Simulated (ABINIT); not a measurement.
**A GW chain in ABINIT: TlCl (Pm-3m)**

How does a plane-wave GW calculation on TlCl (Pm-3m) run from the first input to the gap?

Program: ABINIT 10.8.3. Level of theory: PBE and many-body steps on it, plane waves. Results are calculated unless marked as measured.

The database entry behind the starting cell differs from later determinations by our own check (0.1 to 0.3 % short, probably kX units), so it need not match the best structure at ambient conditions.

### Step 1. Set-up

Symmetry: Pm-3m, No. 221, cubic system. The conventional cell has a = 3.834 Å, b = 3.834 Å, c = 3.834 Å, α = 90.00°, β = 90.00°, γ = 90.00°. Nearest to Tl lie 8 Cl at 3.32 Å. Nearest to Cl lie 8 Tl at 3.32 Å. Farther neighbours and most contacts between anions are not listed.

The cell and positions come from the Crystallography Open Database and are kept as given unless a step says otherwise. Spin-orbit coupling is left out unless a step names it.

### Step 2. Ground state

This step: ABINIT 10.8.3; DFT, PBE, plane waves, norm-conserving pseudopotentials.

The ground-state density comes first.

File run.abi:

```
acell 3*1.0 Angstrom
rprim 
  3.834000000000 0.000000000000 0.000000000000
  0.000000000000 3.834000000000 0.000000000000
  0.000000000000 0.000000000000 3.834000000000
ntypat 2
znucl 81 17
natom 2
typat 1 2
xred 
  0.000000000000 0.000000000000 0.000000000000
  0.500000000000 0.500000000000 0.500000000000
pp_dirpath "pseudos"
pseudos "Tl.upf, Cl.upf"
ecut 34
ngkpt 6 6 6
nshiftk 1
shiftk 0 0 0
kptopt 1
chksymbreak 0
nband 19
occopt 1
tolvrs 1e-10
nstep 60
prtwf 0
optforces 0
optstress 0
indata_prefix "in"
outdata_prefix "out"
tmpdata_prefix "tmp"
```

The run is started by

```bash
$ OMP_NUM_THREADS=1 mpirun -n 4 abinit run.abi > log
```

Numbers of over 12 decimals in the logs are rounded to 6 here.

The log of the run:

```text
.Version 10.8.3 of ABINIT. v10.8.2 released Aug 2026.

 Symmetries : space group Pm -3 m (#221); Bravais cP (primitive cubic)
================================================================================
 Values of the parameters that define the memory need of the present run
     intxc =       0    ionmov =       0      iscf =       7    lmnmax =       7
     lnmax =       7     mgfft =      40  mpssoang =       4    mqgrid =    3001
     natom =       2  nloc_mem =       1    nspden =       1   nspinor =       1
    nsppol =       1      nsym =      48    n1xccc =    2501    ntypat =       2
    occopt =       1   xclevel =       2
-    mband =          19        mffmem =           1         mkmem =           5
       mpw =        3635          nfft =       64000          nkpt =          20
================================================================================
  Rough estimation (10% accuracy) of disk space for files :
================================================================================

--------------------------------------------------------------------------------
------------- Echo of variables that govern the present computation ------------
--------------------------------------------------------------------------------
 -outvars: echo values of preprocessed input variables --------
            acell      1.8897261259E+00  1.8897261259E+00  1.8897261259E+00 Bohr

      chksymbreak           0
             ecut      3.40000000E+01 Hartree
-          fftalg         312

              ixc     -101130
              kpt      0.00000000E+00  0.00000000E+00  0.00000000E+00
                       1.66666667E-01  0.00000000E+00  0.00000000E+00
                       3.33333333E-01  0.00000000E+00  0.00000000E+00
                       5.00000000E-01  0.00000000E+00  0.00000000E+00
                       1.66666667E-01  1.66666667E-01  0.00000000E+00
                       3.33333333E-01  1.66666667E-01  0.00000000E+00
                       5.00000000E-01  1.66666667E-01  0.00000000E+00
                       3.33333333E-01  3.33333333E-01  0.00000000E+00
                       5.00000000E-01  3.33333333E-01  0.00000000E+00
   [... 9 further rows ...]
                       5.00000000E-01  5.00000000E-01  3.33333333E-01
                       5.00000000E-01  5.00000000E-01  5.00000000E-01
         kptrlatt        6    0    0      0    6    0      0    0    6
          kptrlen      4.34712598E+01
P           mkmem           5
            natom           2
            nband          19
            ngfft          40      40      40
             nkpt          20
            nstep          60
             nsym          48
           ntypat           2
              occ      2.000000  2.000000  2.000000  2.000000  2.000000  2.000000
                       2.000000  2.000000  2.000000  2.000000  2.000000  2.000000
                       2.000000  2.000000  0.000000  0.000000  0.000000  0.000000
                       0.000000
        optforces           0
        optstress           0
            prtwf           0
            rprim      3.8340000000E+00  0.0000000000E+00  0.0000000000E+00
[...]
spgroup         221

           tolvrs      1.00000000E-10

             xred      0.0000000000E+00  0.0000000000E+00  0.0000000000E+00
[...]
znucl       81.00000   17.00000

================================================================================

 chkinp: Checking input parameters for consistency.

================================================================================
== DATASET  1 ==================================================================
-   mpi_nproc: 4, omp_nthreads: 1 (-1 if OMP is not activated)

--- !DatasetInfo
iteration_state: {dtset: 1, }
dimensions: {natom: 2, nkpt: 20, mband: 19, nsppol: 1, nspinor: 1, nspden: 1, mpw: 3635, }
cutoff_energies: {ecut:  34.0, pawecutdg:  -1.0, }
electrons: {nelect:   2.80000000E+01, charge:   0.00000000E+00, occopt:   1.00000000E+00, tsmear:   1.00000000E-02, }

 Real(R)+Recip(G) space primitive vectors, cartesian coordinates (Bohr,Bohr^-1):
 R(1)=  7.2452100  0.0000000  0.0000000  G(1)=  0.1380222  0.0000000  0.0000000
 R(2)=  0.0000000  7.2452100  0.0000000  G(2)=  0.0000000  0.1380222  0.0000000
 R(3)=  0.0000000  0.0000000  7.2452100  G(3)=  0.0000000  0.0000000  0.1380222
 Unit cell volume ucvol=  3.8032330E+02 bohr^3
 Angles (23,13,12)=  9.00000000E+01  9.00000000E+01  9.00000000E+01 degrees

 getcut: wavevector=  0.0000  0.0000  0.0000  ngfft=  40  40  40
         ecut(hartree)=     34.000   => boxcut(ratio)=   2.10332

--- Pseudopotential description ------------------------------------------------
- Tl Generated using ONCVPSP code by D. R. Hamann
- 81.00000  21.00000  220201                  znucl, zion, pspdat
12 -101130 3 -1 2026                          pspcod,pspxc,lmax,lloc,mmax
     nproj     2     2     2     1
  pspatm : epsatm=   25.91746799
         --- l  ekb(1:nproj) -->
[...]
3    7.670230
 pspatm: atomic psp has been read  and splines computed

- Cl Generated using ONCVPSP code by D. R. Hamann
- 17.00000   7.00000  171031                  znucl, zion, pspdat
12 -101130 2 -1 1028                          pspcod,pspxc,lmax,lloc,mmax
     nproj     2     2     2     0
  pspatm : epsatm=    9.12776517
         --- l  ekb(1:nproj) -->
[...]
pspatm: atomic psp has been read  and splines computed

   9.81266528E+02                                ecore*ucvol(ha*bohr**3)
--------------------------------------------------------------------------------

_setup2: Arith. and geom. avg. npw (full set) are    3603.218    3603.190

================================================================================

--- !BeginCycle
iteration_state: {dtset: 1, }
solver: {iscf: 7, nstep: 60, nline: 4, wfoptalg: 0, }
tolerances: {tolvrs: 1.00E-10, }

     iter   Etot(hartree)      deltaE(h)  residm     vres2
 ETOT  1  -207.34824375950    -2.073E+02 1.997E-01 1.693E+02
 ETOT  2  -207.52225097145    -1.740E-01 1.014E-02 2.097E+01
 ETOT  3  -207.52734643875    -5.095E-03 1.095E-03 5.510E-01
 ETOT  4  -207.52740159514    -5.516E-05 4.386E-04 3.911E-02
 ETOT  5  -207.52740444130    -2.846E-06 3.905E-04 1.461E-03
 ETOT  6  -207.52740489636    -4.551E-07 5.673E-04 1.453E-04
 ETOT  7  -207.52740492022    -2.386E-08 5.594E-04 3.857E-07
 ETOT  8  -207.52740492026    -4.619E-11 1.352E-03 1.887E-08
 ETOT  9  -207.52740492027    -7.617E-12 4.966E-04 2.102E-10
 ETOT 10  -207.52740492027     7.105E-13 1.028E-03 6.485E-12

 At SCF step   10       vres2   =  6.48E-12 < tolvrs=  1.00E-10 =>converged.

--- !ResultsGS
iteration_state: {dtset: 1, }
comment   : Summary of ground state results
lattice_vectors:
- [  7.2452100,   0.0000000,   0.0000000, ]
- [  0.0000000,   7.2452100,   0.0000000, ]
- [  0.0000000,   0.0000000,   7.2452100, ]
lattice_lengths: [   7.24521,    7.24521,    7.24521, ]
lattice_angles: [ 90.000,  90.000,  90.000, ] # degrees, (23, 13, 12)
lattice_volume:   3.8032330E+02
convergence: {deltae:  7.105E-13, res2:  6.485E-12, residm:  1.028E-03, diffor:  0.000E+00, }
etotal    :  -2.07527405E+02
entropy   :   0.00000000E+00
fermie    :   1.51674752E-01
cartesian_stress_tensor: null
pressure_GPa: null
xred      :
- [  0.0000E+00,   0.0000E+00,   0.0000E+00, Tl]
- [  5.0000E-01,   5.0000E-01,   5.0000E-01, Cl]
cartesian_forces: null
force_length_stats: {min: null, max: null, mean: null, }

 Integrated electronic density in atomic spheres:
 ------------------------------------------------
 Atom  Sphere_radius  Integrated_density
    1        2.00000         17.30443292
    2        2.00000          5.01227145
================================================================================

 ----iterations are completed or convergence reached----

 Mean square residual over all n,k,spin=   39.897E-07; max=  10.285E-04
 reduced coordinates (array xred) for    2 atoms
       0.000000000000      0.000000000000      0.000000000000
       0.500000000000      0.500000000000      0.500000000000
 rms dE/dt=  0.0000E+00; max dE/dt=  0.0000E+00; dE/dt below (all hartree)
    1       0.000000000000      0.000000000000      0.000000000000
    2       0.000000000000      0.000000000000      0.000000000000

 cartesian coordinates (angstrom) at end:
    1      0.000000     0.000000     0.000000
    2      1.917000     1.917000     1.917000
 length scales=  1.889726125908  1.889726125908  1.889726125908 bohr
              =  1.000000000000  1.000000000000  1.000000000000 angstroms
 prteigrs : about to open file out_EIG
 Fermi (or HOMO) energy (hartree) =   0.15167   Average Vxc (hartree)=  -0.34691
 Eigenvalues (hartree) for nkpt=  20  k points:
 kpt#   1, nband= 19, wtk=  0.00463, kpt=  0.0000  0.0000  0.0000 (reduced coord)
  -4.45095   -2.43378   -2.43378   -2.43378   -0.35479   -0.21379   -0.21379   -0.20482
  -0.20482   -0.20482   -0.01582    0.09556    0.09556    0.09556    0.43826    0.43826
   0.43905    0.43905    0.43905
 prteigrs : prtvol=0 or 1, do not print more k-points.

--- !EnergyTerms
iteration_state     : {dtset: 1, }
comment             : Components of total free energy in Hartree
kinetic             :  5.87672399789319E+01
hartree             :  5.88722385028185E+01
xc                  : -3.88935656787647E+01
Ewald energy        : -1.12215170271148E+02
psp_core            :  2.58008525867890E+00
local_psp           : -1.92749954901235E+02
non_local_psp       :  1.61117221904496E+01
total_energy        : -2.07527404920269E+02
total_energy_eV     : -5.64710837191153E+03
band_energy         : -2.57240271554880E+01

== END DATASET(S) ==============================================================
================================================================================

 -outvars: echo values of variables after computation  --------
           etotal     -2.0752740492E+02
            nband          19
             nkpt          20
          spgroup         221
 [... the other variables as echoed above ...]

 Calculation completed.
```

Elapsed: 15 s, on 4 MPI ranks of Arm Neoverse V1, shared host; peak memory 0.3 GiB; 58 s of CPU time.

Numbers from this step:

* total energy: -5647.1084 eV
* gap: 2.082 eV
* k of the valence top: 0.5, 0, 0
* k of the conduction bottom: 0.5, 0, 0
* least direct gap: 2.082 eV

The gap is direct, at (0.500, 0.000, 0.000).

[end of part 1 of 3]

[Paths, hosts, dates, memory and timing lines, banners, echoed tables and standing remarks are left out of the program output.]

[Logs are printed without paths, hosts, clocks, repeated set-up lines and the standing remarks that a program may print on its own settings, such as how far it seeks lower states.]

[Runs of the session that timed out or met a known fault of the program may be left out.]

[Hosts, paths, dates, database ids (printed as entryN), source tags and the programs' standing remarks are cut or masked in the printed files.]

[G0W0 gaps are taken among the corrected bands and points alone; a level outside them can change the order at an edge.]

[Where the unnamed code stands beside ABINIT at settings called matched, ABINIT's density can come from a denser mesh and the files from another edition; pairs whose starting gaps differed by over 0.03 eV were left out, so agreement reads better than it is.]
